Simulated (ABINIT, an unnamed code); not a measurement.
# K2NaInF6 (Fm-3m): changed settings of a GW run in ABINIT

A base run on K2NaInF6 (Fm-3m), then changed inputs.

Calculated with ABINIT 10.8.3; PBEsol and many-body steps on it, plane waves.

Most raw output is cut from this account.

### Step 1. The starting structure

The structure is cubic, space group Fm-3m (No. 225). Conventional cell: a = 8.732 Å, b = 8.732 Å, c = 8.732 Å, α = 90.00°, β = 90.00°, γ = 90.00°. K has 12 F at 3.09 Å nearest. Nearest to Na lie 6 F at 2.27 Å. Nearest to In lie 6 F at 2.10 Å. F has 1 In at 2.10 Å and 1 Na at 2.27 Å and 4 K at 3.09 Å nearest. Farther neighbours and most contacts between anions are not listed.

The cell and positions are those that the Materials Project relaxed with its own functionals (PBE, PBE+U or r2SCAN), kept fixed.

### Step 2. Screening, 2×2×2 mesh, 202 bands, screening to 141.5 eV

This step: ABINIT 10.8.3; RPA screening on PBEsol, plane waves, norm-conserving pseudopotentials.

The RPA dielectric matrix is built and inverted for each q.

The input, run.abi:

```
acell 3*1.0 Angstrom
rprim 
  0.000000000000 4.365792000000 4.365792000000
  4.365792000000 0.000000000000 4.365792000000
  4.365792000000 4.365792000000 0.000000000000
ntypat 4
znucl 19 11 49 9
natom 10
typat 1 1 2 3 4 4 4 4 4 4
xred 
  0.750000000000 0.750000000000 0.750000000000
  0.250000000000 0.250000000000 0.250000000000
  0.500000000000 0.500000000000 0.500000000000
  0.000000000000 0.000000000000 0.000000000000
  0.759484000000 0.240516000000 0.240516000000
  0.240516000000 0.240516000000 0.759484000000
  0.240516000000 0.759484000000 0.759484000000
  0.240516000000 0.759484000000 0.240516000000
  0.759484000000 0.240516000000 0.759484000000
  0.759484000000 0.759484000000 0.240516000000
pp_dirpath "pseudos"
pseudos "K.upf, Na.upf, In.upf, F.upf"
ecut 38
ngkpt 2 2 2
nshiftk 1
shiftk 0 0 0
kptopt 1
chksymbreak 0
istwfk *1
occopt 1
irdwfk 1
optdriver 3
nband 202
ecuteps 5.2
inclvkb 2
awtr 1
symchi 1
indata_prefix "in"
outdata_prefix "out"
tmpdata_prefix "tmp"
```

Started as:

```bash
OMP_NUM_THREADS=1 mpirun -n 8 abinit run.abi > log
```

Run time: 81 s. Hardware: 8 MPI ranks of Intel Xeon Platinum 8259CL at 2.50GHz (Skylake/Cascade Lake), shared host; peak memory 4.6 GiB.

This step gave:

| Item | Value |
| --- | --- |
| ε∞ with local fields, on this mesh, along the program's q direction | 1.983 |
| the same without local fields | 2.169 |
| plasma frequency | 27.31 eV |
| plane waves in the screening matrix | 609 |

Local fields lower ε∞ by 9 %. On a Γ-centred mesh this coarse the value itself is usually too large, while a short band sum pulls it down.

### Step 3. Base

The self-energy is evaluated for the states that the input lists, and the levels follow from it, in one-shot runs by the linearised quasiparticle equation.

This step: G0W0 on PBEsol, plane waves, norm-conserving pseudopotentials.

Edit run.abi of step 2 so:

```diff
@@ -31,8 +31,15 @@
 irdwfk 1
-optdriver 3
+optdriver 4
 nband 202
+gwcalctyp 0
+ecutsigx 38
+symsigma 1
+nkptgw 1
+kptgw 
+  0.0000000000 0.0000000000 0.0000000000
+bdgw 
+  43 49
 ecuteps 5.2
-inclvkb 2
-awtr 1
-symchi 1
+irdscr 1
+ppmodel 1
 indata_prefix "in"
```

Elapsed: 21 s, on 8 MPI ranks; peak memory 3.9 GiB; 2.8 min of CPU time.

Numbers from this step:

- G0W0 gap on the points computed: 8.940 eV
- starting gap on the mesh: 5.132 eV
- k of the valence top: 0, 0, 0
- k of the conduction bottom: 0, 0, 0
- Z at the valence top: 0.808
- Z at the conduction bottom: 0.886
- least direct G0W0 gap on the computed points: 8.940 eV

The gap on the mesh goes from 5.13 eV to 8.94 eV, a correction of +3.81 eV.

### Step 4. Smaller part of the screening matrix

Edit run.abi of step 3 so:

```diff
@@ -41,3 +41,3 @@
   43 49
-ecuteps 5.2
+ecuteps 2.6
 irdscr 1
```

Wall time 12 s (8 MPI ranks); peak memory 3.4 GiB.

Numbers from this step:

| Item | Value |
| --- | --- |
| G0W0 gap on the points computed | 9.321 eV |
| starting gap on the mesh | 5.132 eV |
| k of the valence top | 0, 0, 0 |
| k of the conduction bottom | 0, 0, 0 |
| Z at the valence top | 0.826 |
| Z at the conduction bottom | 0.892 |
| least direct G0W0 gap on the computed points | 9.321 eV |

### Step 5. Contour deformation on a plasmon-pole file

Edit run.abi of step 4 so:

```diff
@@ -33,3 +33,3 @@
 nband 202
-gwcalctyp 0
+gwcalctyp 2
 ecutsigx 38
@@ -41,5 +41,4 @@
   43 49
-ecuteps 2.6
+ecuteps 5.2
 irdscr 1
-ppmodel 1
 indata_prefix "in"
```

Run time: 9.7 s. Hardware: 8 MPI ranks; peak memory 3.3 GiB.

The run stopped with an error after 9.7 s.

The fault put into this input: contour deformation on a plasmon-pole file.

### Step 6. Side by side

Times are wall times on 8 MPI ranks of Intel Xeon Platinum 8259CL at 2.50GHz (Skylake/Cascade Lake), shared host, good to a factor of about two. A run's time includes the screening step that it read.

| run | mesh | bands | screening cutoff (eV) | DFT gap (eV) | gap on the mesh (eV) | direct (eV) | ε∞ used | time |
| --- | --- | --- | --- | --- | --- | --- | --- | --- |
| base | 2×2×2 | 202 | 141.5 | 5.132 | 8.940 | 8.940 | 1.98 | 1.7 min |
| smaller part of the screening matrix | 2×2×2 | 202 | 70.7 | 5.132 | 9.321 | 9.321 | 1.98 | 93 s |

### Step 7. Results

```yaml
base: 8.940 eV
smaller_part_of_the_screening_matrix: 9.321 eV
known_limits: not at the basis limit; no spin-orbit coupling; coarse k mesh
```

In words: Smaller part of the screening matrix: +0.381 eV against base (keys changed: ecuteps). Bands and cutoff are finite, so the gap is not at the basis limit. The miss can reach some tenths of an eV and take either sign; the mesh is an error of its own. In the G0W0 runs levels were corrected at 1 k point alone, so a gap called «on the mesh» is the least over those, and an edge elsewhere would be missed. The 2×2×2 mesh is coarse for this cell, which bears on the long-range parts of exchange and screening. The many-body steps are scalar-relativistic: spin-orbit coupling is not in them.

[Paths, hosts, dates, memory and timing lines, banners, echoed tables and standing remarks are left out of the program output.]

[Logs are printed without paths, hosts, clocks, repeated set-up lines and the standing remarks that a program may print on its own settings, such as how far it seeks lower states.]

[Runs of the session that timed out or met a known fault of the program may be left out.]

[Hosts, paths, dates, database ids (printed as entryN), source tags and the programs' standing remarks are cut or masked in the printed files.]

[G0W0 gaps are taken among the corrected bands and points alone; a level outside them can change the order at an edge.]

[Where the unnamed code stands beside ABINIT at settings called matched, ABINIT's density can come from a denser mesh and the files from another edition; pairs whose starting gaps differed by over 0.03 eV were left out, so agreement reads better than it is.]
